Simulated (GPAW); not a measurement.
# Cu2S (C2/c): the S K absorption edge

What does one-electron theory with a core hole give for the S K edge of Cu2S (C2/c)?

Main program and level: GPAW 26.7.0; X-ray absorption from dipole matrix elements to empty bands, plane-wave PAW LDA.

## (1) The structure

It takes space group C2/c (No. 15, monoclinic). Conventional cell: a = 4.002 Å, b = 6.773 Å, c = 7.174 Å, α = 90.00°, β = 92.25°, γ = 90.00°. Nearest to Cu lie 3 S at 2.25 to 2.36 Å. Nearest to Cu lie 2 S at 2.17 Å. S has 5 Cu at 2.17 to 2.36 Å nearest. Farther neighbours and most contacts between anions are not listed.

Coordinates:

```xyz
6
Lattice="2.0008 -3.3863 0.0000 2.0008 3.3863 0.0000 -0.2822 0.0000 7.1682" Properties=species:S:1:pos:R:3 pbc="T T T"
Cu    1.9303    3.2665    1.7921
Cu    1.7892   -3.2665    5.3762
Cu    1.0004    1.6932    0.0000
Cu    0.8593   -1.6932    3.5841
S     1.9303    0.9028    1.7921
S     1.7892   -0.9028    5.3762
```

## (2) The field without a hole

A plain self-consistent run shows whether there is a gap, which decides the set-up of the core-hole run.

scf.py reads:

```python
import numpy as np
from ase import Atoms
from ase.parallel import parprint, paropen
from gpaw import GPAW, PW, FermiDirac, Mixer, MixerDif, setup_paths
from gpaw.test import gen
setup_paths.insert(0, '.')
gen('S', name='nch1s', xcname='LDA', corehole=(1, 0, 0), write_xml=True)
from gpaw.mpi import world
world.barrier()

atoms = Atoms('Cu4S2',
    cell=[[2.00083669, -3.38631189, 0],
     [2.00083669, 3.38631189, 0],
     [-0.2822139, 0, 7.16821458]],
    scaled_positions=[[0.01769423, 0.98230577, 0.25],
     [0.98230577, 0.01769423, 0.75],
     [0, 0.5, 0],
     [0.5, 0, 0.5],
     [0.36670425, 0.63329575, 0.25],
     [0.63329575, 0.36670425, 0.75]],
    pbc=True)
atoms.calc = calc = GPAW(legacy_gpaw=True, mode=PW(430, force_complex_dtype=True), xc='LDA', setups={4: 'nch1s'},
    kpts={'size': (7, 7, 4), 'gamma': True}, occupations=FermiDirac(0.05),
    charge=0, mixer=Mixer(0.1, 5, 50), maxiter=150,
    convergence={'density': 0.0001, 'eigenstates': 1e-6}, txt='scf.txt')
energy = atoms.get_potential_energy() + calc.get_reference_energy()
ef = calc.get_fermi_level()
out = dict(energy=energy, fermi=ef, forces=atoms.get_forces().tolist())
parprint(f'all-electron energy {energy:.4f} eV, Fermi level {ef:.4f} eV')
ev = np.array([[calc.get_eigenvalues(k, s) for k in range(len(calc.get_ibz_k_points()))] for s in range(calc.get_number_of_spins())])
out['homo'], out['lumo'], out['counts'] = ev[ev < ef].max(), ev[ev > ef].min(), sorted(set((ev < ef).sum((0, 2)).tolist()))
out['filled'] = (ev[:, 0] < ef).sum(1).tolist()
import json
with paropen('out.json', 'w') as f:
    json.dump(out, f)
```

Launch:

```console
$ OMP_NUM_THREADS=1 mpirun -n 4 gpaw python scf.py
```

Numbers of over 12 decimals in the logs are rounded to 6 here.

Log:

```text
Input parameters:
  convergence: {density: 0.0001,
                eigenstates: 1e-06}
  kpts: {gamma: True,
         size: (7, 7, 4)}
  maxiter: 150
  mixer: {backend: pulay,
          beta: 0.1,
          method: separate,
          nmaxold: 5,
          weight: 50}
  mode: {ecut: 430.0,
         force_complex_dtype: True,
         name: pw}
  occupations: {fixmagmom: False,
                name: fermi-dirac,
                width: 0.05}
  setups: {4: nch1s}

Initialize ...

[... PAW data sets ...]

Reference energy: -201453.556077  # eV

Spin-paired calculation

[... convergence settings ...]
Symmetries present (total): 1
  [... symmetry matrices ...]

196 k-points: 7 x 7 x 4 Monkhorst-Pack grid + [0.000000,0.000000,1/8]
99 k-points in the irreducible part of the Brillouin zone
       k-points in crystal coordinates                weights
   0:     0.00000000    0.00000000    0.00000000          1/196
   1:     0.00000000    0.00000000    0.25000000          2/196
   2:     0.00000000    0.00000000    0.50000000          1/196
   3:     0.00000000    0.14285714   -0.25000000          2/196
   4:     0.00000000    0.14285714    0.00000000          2/196
   5:     0.00000000    0.14285714    0.25000000          2/196
   6:     0.00000000    0.14285714    0.50000000          2/196
   7:     0.00000000    0.28571429   -0.25000000          2/196
   8:     0.00000000    0.28571429    0.00000000          2/196
   9:     0.00000000    0.28571429    0.25000000          2/196
          ...
  98:     0.42857143    0.42857143    0.50000000          2/196

Wave functions: Plane wave expansion
  Cutoff energy: 430.000 eV
  Number of coefficients (min, max): 1949, 1990
  Pulay-stress correction: 0.000000 eV/Ang^3 (de/decut=0.000000)
  Using FFTW library
  Wavefunction extrapolation:
    Improved wavefunction reuse through dual PAW basis

Occupation numbers: Fermi-Dirac:
  width: 0.0500  # eV

Eigensolver
   Davidson(niter=2)

Densities:
  Coarse grid: 20*20*35 grid
  Fine grid: 40*40*70 grid
  Total Charge: 0.000000

Density mixing:
  Method: separate
  Backend: pulay
  Linear mixing parameter: 0.1
  old densities: 5
  Width of damping distribution: 1.1
  Damping of long wavelength oscillations: 50

[... Hamiltonian set-up ...]
Number of atoms: 6
Number of atomic orbitals: 44
Number of bands in calculation: 38
Number of valence electrons: 56
Bands to converge: occupied

... initialized

Initializing position-dependent things.

Density initialized from atomic densities
Creating initial wave functions:
  38 bands from LCAO basis set

          S
         Cu
             Cu
        Cu
            S
          Cu

Atomic positions and initial magnetic moments

Positions:
   0 Cu     1.930283    3.266476    1.792054    ( 0.0000,  0.0000,  0.0000)
   1 Cu     1.789176   -3.266476    5.376161    ( 0.0000,  0.0000,  0.0000)
   2 Cu     1.000418    1.693156    0.000000    ( 0.0000,  0.0000,  0.0000)
   3 Cu     0.859311   -1.693156    3.584107    ( 0.0000,  0.0000,  0.0000)
   4 S      1.930283    0.902762    1.792054    ( 0.0000,  0.0000,  0.0000)
   5 S      1.789176   -0.902762    5.376161    ( 0.0000,  0.0000,  0.0000)

Unit cell:
           periodic     x           y           z      points  spacing
  1. axis:    yes    2.000837   -3.386312    0.000000    20     0.1722
  2. axis:    yes    2.000837    3.386312    0.000000    20     0.1722
  3. axis:    yes   -0.282214    0.000000    7.168215    35     0.2048

  Lengths:   3.933250   3.933250   7.173768
  Angles:   91.146681  91.146681 118.845705

Effective grid spacing dv^(1/3) = 0.1907

iter:   1   -31.221148
iter:   2   -29.207992   -0.99  -1.29
iter:   3   -28.294344   -0.91  -1.47
iter:   4   -28.259861   -2.34  -1.65
iter:   5   -28.180397   -2.55  -1.75
iter:   6   -29.104500   -0.95  -2.11
iter:   7   -28.204519   -1.50  -1.66
iter:   8   -28.145023   -1.85  -2.18
iter:   9   -28.144532   -3.18  -2.83
iter:  10   -28.142325c  -4.01  -2.91
iter:  11   -28.142304c  -4.16  -3.38
iter:  12   -28.142183c  -5.10  -3.49
iter:  13   -28.142187c  -5.90  -3.83
iter:  14   -28.142170c  -5.78  -4.14c
iter:  15   -28.142176c  -6.32c -4.21c

Converged after 15 iterations.

Dipole moment: (0.000000, 0.000000, -0.000000) |e|*Ang

Energy contributions relative to reference atoms: (reference = -201453.556077)

Kinetic:        -22.446487
Potential:      +14.406592
External:        +0.000000
XC:             -20.524890
Entropy (-ST):   -0.002008
Local:           +0.423613
SIC:             +0.000000
--------------------------
Free energy:    -28.143179
Extrapolated:   -28.142176

Showing only first 2 kpts
 Kpt  Band  Eigenvalues  Occupancy
  0    26      5.72179    1.93421
  0    27      5.77677    1.81464
  0    28      6.44888    0.00003
  0    29      6.74364    0.00000

  1    26      5.65248    1.98313
  1    27      5.83395    1.51452
  1    28      6.75858    0.00000
  1    29      6.99454    0.00000

Fermi level: 5.89083

Gap: 0.096 eV
Transition (v -> c):
  (s=0, k=1, n=27, [0.00, 0.00, 0.25]) -> (s=0, k=64, n=28, [0.29, 0.29, 0.00])
Direct/indirect transitions are different
Direct gap: 0.672 eV
Transition at: (s=0, k=0, n=27, [0.00, 0.00, 0.00])

Forces in eV/Ang:
  0 Cu   -0.00001    0.00453    0.00017
  1 Cu    0.00001   -0.00453   -0.00017
  2 Cu   -0.00000    0.00000   -0.00000
  3 Cu    0.00000    0.00000    0.00000
  4 S    -0.00001    0.06182    0.00003
  5 S     0.00001   -0.06182   -0.00003
Scalar-relativistic atomic LDA calculation for S (Sulfur, Z=16)
Core hole in 1s state (1s occupation: 2.0)
450 radial gridpoints.
|------------------------------------------------|
|------------------------------------------------|
[... the atom generator's iteration count ...]

Energy contributions:
-------------------------
Kinetic:     +398.923399
XC:           -24.210329
Potential:   -772.509196
-------------------------
Total:       -397.796126

state      eigenvalue         ekin         rmax
-----------------------------------------------
1s^2.0 :   -88.078630   121.519046        0.063
2s^2.0 :    -7.745453    18.438857        0.389
2p^6.0 :    -5.751715    17.606302        0.325
3s^2.0 :    -0.634959     2.788351        1.406
3p^4.0 :    -0.261139     1.948270        1.598
-----------------------------------------------
(units: Bohr and Hartree)

Generating PAW setup
Kinetic energy of the core from tauc = 386.637961197899
Cutoffs:
rc(s)=1.840
rc(p)=1.850
rc(d)=1.700
rc(vbar)=1.720
rc(comp)=1.430
rc(nct)=1.850

Kinetic energy of the core states: 385.553617
Charge: 0.0
Core electrons: 10.0
Valence electrons: 6.0
Pseudo-core charge: 0.059824
Shape function alpha=4.890
Pseudo-electron charge 6.430847
state    eigenvalue         norm
--------------------------------
3s(2) :    -0.634959     1.191395
*s    :     0.365041
3p(4) :    -0.261139     0.997058
*p    :     0.738861
*d    :     0.000000
--------------------------------

Diagonalizing with gridspacing h=0.050

state   all-electron     PAW
-------------------------------
3s:      -0.634959    -0.635587
3p:      -0.261139    -0.261554
*d:                    0.043150
*f:                    0.074695
-------------------------------
all-electron energy -201481.6983 eV, Fermi level 5.8908 eV
```

Run time: 29 s. Hardware: 4 MPI ranks of Intel Xeon Platinum 8488C (Sapphire Rapids), shared host; peak memory 0.24 GiB; 1.9 min of CPU time.

The mesh shows a gap of only 0.10 eV, so the system is treated as a metal and the core electron is put at the Fermi level (neutral cell).

## (3) Spectrum without a core hole, S atom 5

Without a hole the spectrum is the empty density of states of the right symmetry on the absorber, weighted by matrix elements. It needs only the small cell and serves as the baseline. The data set with a hole of occupation 0 only carries the core orbital.

The absorber has 2 Cu at 2.17 Å, 2 Cu at 2.25 Å and 1 Cu at 2.36 Å (5-fold, site symmetry 2).

xas.py reads:

```python
import numpy as np
from ase import Atoms
from ase.parallel import parprint, paropen
from gpaw import GPAW, PW, FermiDirac, Mixer, MixerDif, setup_paths
from gpaw.test import gen
setup_paths.insert(0, '.')
gen('S', name='nch1s', xcname='LDA', corehole=(1, 0, 0), write_xml=True)
from gpaw.mpi import world
world.barrier()

atoms = Atoms('Cu4S2',
    cell=[[2.00083669, -3.38631189, 0],
     [2.00083669, 3.38631189, 0],
     [-0.2822139, 0, 7.16821458]],
    scaled_positions=[[0.01769423, 0.98230577, 0.25],
     [0.98230577, 0.01769423, 0.75],
     [0, 0.5, 0],
     [0.5, 0, 0.5],
     [0.36670425, 0.63329575, 0.25],
     [0.63329575, 0.36670425, 0.75]],
    pbc=True)
atoms.calc = calc = GPAW(legacy_gpaw=True, mode=PW(430, force_complex_dtype=True), xc='LDA', setups={4: 'nch1s'},
    kpts={'size': (10, 10, 5), 'gamma': True}, occupations=FermiDirac(0.1),
    charge=0, mixer=Mixer(0.1, 5, 50), maxiter=150,
    convergence={'density': 0.0001, 'eigenstates': 1e-6}, txt='scf.txt')
energy = atoms.get_potential_energy() + calc.get_reference_energy()
ef = calc.get_fermi_level()
out = dict(energy=energy, fermi=ef, forces=atoms.get_forces().tolist())
parprint(f'all-electron energy {energy:.4f} eV, Fermi level {ef:.4f} eV')
ev = np.array([[calc.get_eigenvalues(k, s) for k in range(len(calc.get_ibz_k_points()))] for s in range(calc.get_number_of_spins())])
out['homo'], out['lumo'], out['counts'] = ev[ev < ef].max(), ev[ev > ef].min(), sorted(set((ev < ef).sum((0, 2)).tolist()))
out['filled'] = (ev[:, 0] < ef).sum(1).tolist()

from ase.units import Ha
from gpaw.xas import dipole_matrix_elements
nb = int(calc.get_number_of_electrons() / 2) + 61
top, nb = nb, nb + 8 + nb // 12
nscf = calc.fixed_density(kpts={'size': (6, 6, 3), 'gamma': True}, nbands=nb,
    convergence={'bands': top, 'eigenstates': 5e-3}, maxiter=60, txt='nscf.txt')
cell = atoms.cell.array
ops = [cell.T @ U.T @ np.linalg.inv(cell.T) for U in nscf.wfs.kd.symmetry.op_scc]
E = np.arange(-25, 34, 0.1)
fwhm = np.interp(E, [4, 25], [0.9, 3.5])
Y, X, zero, highest = 0, 0, 1e9, 1e9
for spin in range(nscf.get_number_of_spins()):
    wfs = nscf.wfs
    mine = wfs.bd.get_slice()  # this rank's bands
    A = dipole_matrix_elements(wfs.setups[4])
    eps = np.zeros((wfs.kd.nibzkpts, nb))
    d = np.zeros((3, A.shape[1], wfs.kd.nibzkpts, nb), complex)
    for kpt in wfs.kpt_u:
        if kpt.s == spin and 4 in kpt.P_ani:
            eps[kpt.k, mine] = kpt.eps_n * Ha
            d[:, :, kpt.k, mine] = (kpt.weight * wfs.nspins / 2) ** 0.5 * np.inner(A, kpt.P_ani[4])
    world.sum(eps)
    world.sum(d)
    T = np.einsum('amkn,bmkn->abkn', d, d.conj()).real
    T = sum(np.einsum('ai,ijkn,bj->abkn', R, T, R) for R in ops) / len(ops)
    empty = eps > ef
    zero, highest = min(zero, eps[empty].min()), min(highest, eps[:, top - 1].min())
    lines = [(eps, T, empty)] if spin == 0 else lines + [(eps, T, empty)]
for eps, T, empty in lines:
    f = np.einsum('aakn->akn', T).reshape(3, -1)
    x = eps.ravel() - zero
    w = np.interp(x, E, fwhm) / 2.35482
    g = np.exp(-0.5 * ((E[:, None] - x) / w) ** 2) / (w * (2 * np.pi) ** 0.5)
    Y = Y + (f * empty.ravel()) @ g.T
    X = X + (f * ~empty.ravel()) @ g.T
out.update(E=E.round(2).tolist(), xas=Y.tolist(), xes=X.tolist(), zero=zero, valid=highest - zero, nk=len(eps), nb=nb)
for i in range(0, len(E), 10):
    parprint(f'{E[i]:7.2f}', *(f'{v:10.3e}' for v in Y[:, i]))
import json
with paropen('out.json', 'w') as f:
    json.dump(out, f)
```

Launch:

```console
$ OMP_NUM_THREADS=1 mpirun -n 4 gpaw python xas.py
```

Log:

```text
Input parameters:
  convergence: {density: 0.0001,
                eigenstates: 1e-06}
  kpts: {gamma: True,
         size: (10, 10, 5)}
  maxiter: 150
  mixer: {backend: pulay,
          beta: 0.1,
          method: separate,
          nmaxold: 5,
          weight: 50}
  mode: {ecut: 430.0,
         force_complex_dtype: True,
         name: pw}
  occupations: {fixmagmom: False,
                name: fermi-dirac,
[...]
*p    :     0.738861
*d    :     0.000000
--------------------------------

Diagonalizing with gridspacing h=0.050

state   all-electron     PAW
-------------------------------
3s:      -0.634959    -0.635587
3p:      -0.261139    -0.261554
*d:                    0.043150
*f:                    0.074695
-------------------------------
all-electron energy -201481.6991 eV, Fermi level 5.9013 eV
[...]
32.00  2.820e-06  2.506e-06  2.349e-06
  33.00  2.795e-06  2.501e-06  2.472e-06
[key lines of the parts left out:]
Converged after 15 iterations.
Dipole moment: (0.000000, 0.000000, -0.000000) |e|*Ang
Free energy:    -28.148365
Fermi level: 5.90128
```

It took 83 s on 4 MPI ranks; peak memory 0.44 GiB; 5.5 min of CPU time.

The S K spectrum, S atom 5, no core hole (energy from the lowest empty level; intensity scaled to a mean of 1 over the first 20 eV; polarised curves are means over the symmetry-equivalent atoms):

| E (eV) | isotropic | ε ∥ x | ε ∥ y | ε ∥ z |
| --- | --- | --- | --- | --- |
| -2.0 | 0.00 | 0.00 | 0.00 | 0.00 |
| -1.0 | 0.00 | 0.00 | 0.00 | 0.00 |
| 0.0 | 0.24 | 0.13 | 0.14 | 0.45 |
| 1.0 | 0.74 | 0.55 | 0.70 | 0.97 |
| 2.0 | 0.94 | 0.90 | 0.86 | 1.06 |
| 3.0 | 1.34 | 1.14 | 1.54 | 1.35 |
| 4.0 | 1.79 | 1.57 | 2.40 | 1.40 |
| 5.0 | 1.66 | 1.68 | 1.84 | 1.44 |
| 6.0 | 1.00 | 1.33 | 1.00 | 0.67 |
| 7.0 | 0.89 | 1.08 | 0.88 | 0.72 |
| 8.0 | 0.96 | 1.04 | 0.97 | 0.86 |
| 9.0 | 0.74 | 0.69 | 0.75 | 0.79 |
| 10.0 | 0.80 | 0.79 | 0.74 | 0.86 |
| 11.0 | 0.94 | 0.93 | 0.75 | 1.14 |
| 12.0 | 1.03 | 1.02 | 0.79 | 1.29 |
| 13.0 | 1.00 | 1.10 | 0.80 | 1.12 |
| 14.0 | 1.04 | 1.16 | 0.96 | 1.00 |
| 15.0 | 1.03 | 1.11 | 1.13 | 0.86 |
| 16.0 | 0.95 | 1.01 | 1.09 | 0.74 |
| 17.0 | 0.85 | 0.91 | 0.90 | 0.74 |
| 18.0 | 0.81 | 0.85 | 0.81 | 0.79 |
| 19.0 | 0.83 | 0.83 | 0.79 | 0.87 |
| 20.0 | 0.82 | 0.79 | 0.76 | 0.93 |
| 21.0 | 0.80 | 0.74 | 0.72 | 0.94 |
| 22.0 | 0.79 | 0.73 | 0.68 | 0.95 |
| 23.0 | 0.78 | 0.74 | 0.67 | 0.93 |
| 24.0 | 0.78 | 0.74 | 0.70 | 0.89 |
| 25.0 | 0.81 | 0.77 | 0.78 | 0.87 |
| 26.0 | 0.85 | 0.81 | 0.89 | 0.85 |
| 27.0 | 0.85 | 0.81 | 0.96 | 0.79 |
| 28.0 | 0.80 | 0.77 | 0.94 | 0.70 |
| 29.0 | 0.73 | 0.73 | 0.84 | 0.64 |
| 30.0 | 0.70 | 0.73 | 0.75 | 0.63 |
| 31.0 | 0.72 | 0.78 | 0.73 | 0.65 |

Main maxima below 24 eV (height): 4.4 eV (1.90), 7.7 eV (0.97) and 14.4 eV (1.05). A K edge sees empty p states on the absorber.

The same matrix elements for filled bands give the S K emission of S atom 5 (ground-state approximation; energy from the lowest empty level, largest value 1):

| E (eV) | emission |
| --- | --- |
| -24.00 | 0.00 |
| -23.25 | 0.00 |
| -22.50 | 0.00 |
| -21.75 | 0.00 |
| -21.00 | 0.00 |
| -20.25 | 0.00 |
| -19.50 | 0.00 |
| -18.75 | 0.00 |
| -18.00 | 0.00 |
| -17.25 | 0.00 |
| -16.50 | 0.00 |
| -15.75 | 0.00 |
| -15.00 | 0.00 |
| -14.25 | 0.00 |
| -13.50 | 0.00 |
| -12.75 | 0.00 |
| -12.00 | 0.00 |
| -11.25 | 0.00 |
| -10.50 | 0.00 |
| -9.75 | 0.00 |
| -9.00 | 0.00 |
| -8.25 | 0.11 |
| -7.50 | 0.47 |
| -6.75 | 0.64 |
| -6.00 | 0.92 |
| -5.25 | 0.75 |
| -4.50 | 0.17 |
| -3.75 | 0.11 |
| -3.00 | 0.18 |
| -2.25 | 0.35 |
| -1.50 | 0.42 |
| -0.75 | 0.16 |
| 0.00 | 0.01 |
| 0.75 | 0.00 |
| 1.50 | 0.00 |
| 2.25 | 0.00 |
| 3.00 | 0.00 |

Emission maxima: -5.8 eV (1.00) and -1.6 eV (0.44).

## (4) Reference energy of the supercell

The photon energy needs a difference of total energies, so the cell and mesh of the coming hole run are first run without a hole.

scf.py, as its differences from that of step 2:

```diff
@@ -10,15 +10,27 @@
 
-atoms = Atoms('Cu4S2',
-    cell=[[2.00083669, -3.38631189, 0],
-     [2.00083669, 3.38631189, 0],
-     [-0.2822139, 0, 7.16821458]],
-    scaled_positions=[[0.01769423, 0.98230577, 0.25],
-     [0.98230577, 0.01769423, 0.75],
-     [0, 0.5, 0],
-     [0.5, 0, 0.5],
-     [0.36670425, 0.63329575, 0.25],
-     [0.63329575, 0.36670425, 0.75]],
+atoms = Atoms('Cu12S6',
+    cell=[[0, 6.77262378, 0],
+     [-6.00251006, -3.38631189, 0],
+     [1.71862279, -3.38631189, 7.16821458]],
+    scaled_positions=[[0.48230577, 0.75, 0.25],
+     [0.14897244, 0.08333333, 0.25],
+     [0.8156391, 0.41666667, 0.25],
+     [0.85102756, 0.91666667, 0.75],
+     [0.51769423, 0.25, 0.75],
+     [0.1843609, 0.58333333, 0.75],
+     [0.16666667, 0.83333333, 0],
+     [0.83333333, 0.16666667, 0],
+     [0.5, 0.5, 0],
+     [0, 0, 0.5],
+     [0.66666667, 0.33333333, 0.5],
+     [0.33333333, 0.66666667, 0.5],
+     [0.13329575, 0.75, 0.25],
+     [0.79996242, 0.08333333, 0.25],
+     [0.46662908, 0.41666667, 0.25],
+     [0.20003758, 0.91666667, 0.75],
+     [0.86670425, 0.25, 0.75],
+     [0.53337092, 0.58333333, 0.75]],
     pbc=True)
-atoms.calc = calc = GPAW(legacy_gpaw=True, mode=PW(430, force_complex_dtype=True), xc='LDA', setups={4: 'nch1s'},
-    kpts={'size': (7, 7, 4), 'gamma': True}, occupations=FermiDirac(0.05),
+atoms.calc = calc = GPAW(legacy_gpaw=True, mode=PW(430, force_complex_dtype=True), xc='LDA', setups={12: 'nch1s'},
+    kpts={'size': (3, 3, 3), 'gamma': True}, occupations=FermiDirac(0.1),
     charge=0, mixer=Mixer(0.1, 5, 50), maxiter=150,
```

Launch:

```console
$ OMP_NUM_THREADS=1 mpirun -n 4 gpaw python scf.py
```

Log:

```text
Input parameters:
  convergence: {density: 0.0001,
                eigenstates: 1e-06}
  kpts: {gamma: True,
         size: (3, 3, 3)}
  maxiter: 150
  mixer: {backend: pulay,
          beta: 0.1,
          method: separate,
          nmaxold: 5,
          weight: 50}
  mode: {ecut: 430.0,
         force_complex_dtype: True,
         name: pw}
  occupations: {fixmagmom: False,
                name: fermi-dirac,
[...]
3s(2) :    -0.634959     1.191395
*s    :     0.365041
3p(4) :    -0.261139     0.997058
*p    :     0.738861
*d    :     0.000000
--------------------------------

Diagonalizing with gridspacing h=0.050

state   all-electron     PAW
-------------------------------
3s:      -0.634959    -0.635587
3p:      -0.261139    -0.261554
*d:                    0.043150
*f:                    0.074695
-------------------------------
all-electron energy -604445.0986 eV, Fermi level 5.8394 eV
[key lines of the parts left out:]
Converged after 15 iterations.
Dipole moment: (-0.000000, -0.000000, -0.000000) |e|*Ang
Free energy:    -84.449850
Fermi level: 5.83941
```

It took 69 s on 4 MPI ranks; peak memory 0.39 GiB; 4.5 min of CPU time.

Reference energy: -604445.099 eV with the cores included.

(Continued in part 2 of 3.)

[Banner, clock and machine lines of the logs are left out without a mark of their own.]

[Logs are printed without paths, hosts, clocks, repeated set-up lines and the standing remarks that a program may print on its own settings, such as how far it seeks lower states.]

[Hosts, paths, dates, database ids (printed as entryN), source tags and the programs' standing remarks are cut or masked in the printed files.]

[Lists of maxima count a maximum above −3 eV only where it reaches 4 % of the highest in the window and stands out from its surroundings by 2 % of it (1.5 % where it reaches 55 %); shoulders and weaker maxima are passed over, and of the rest the first, up to two pre-edge ones and the few strongest are named.]
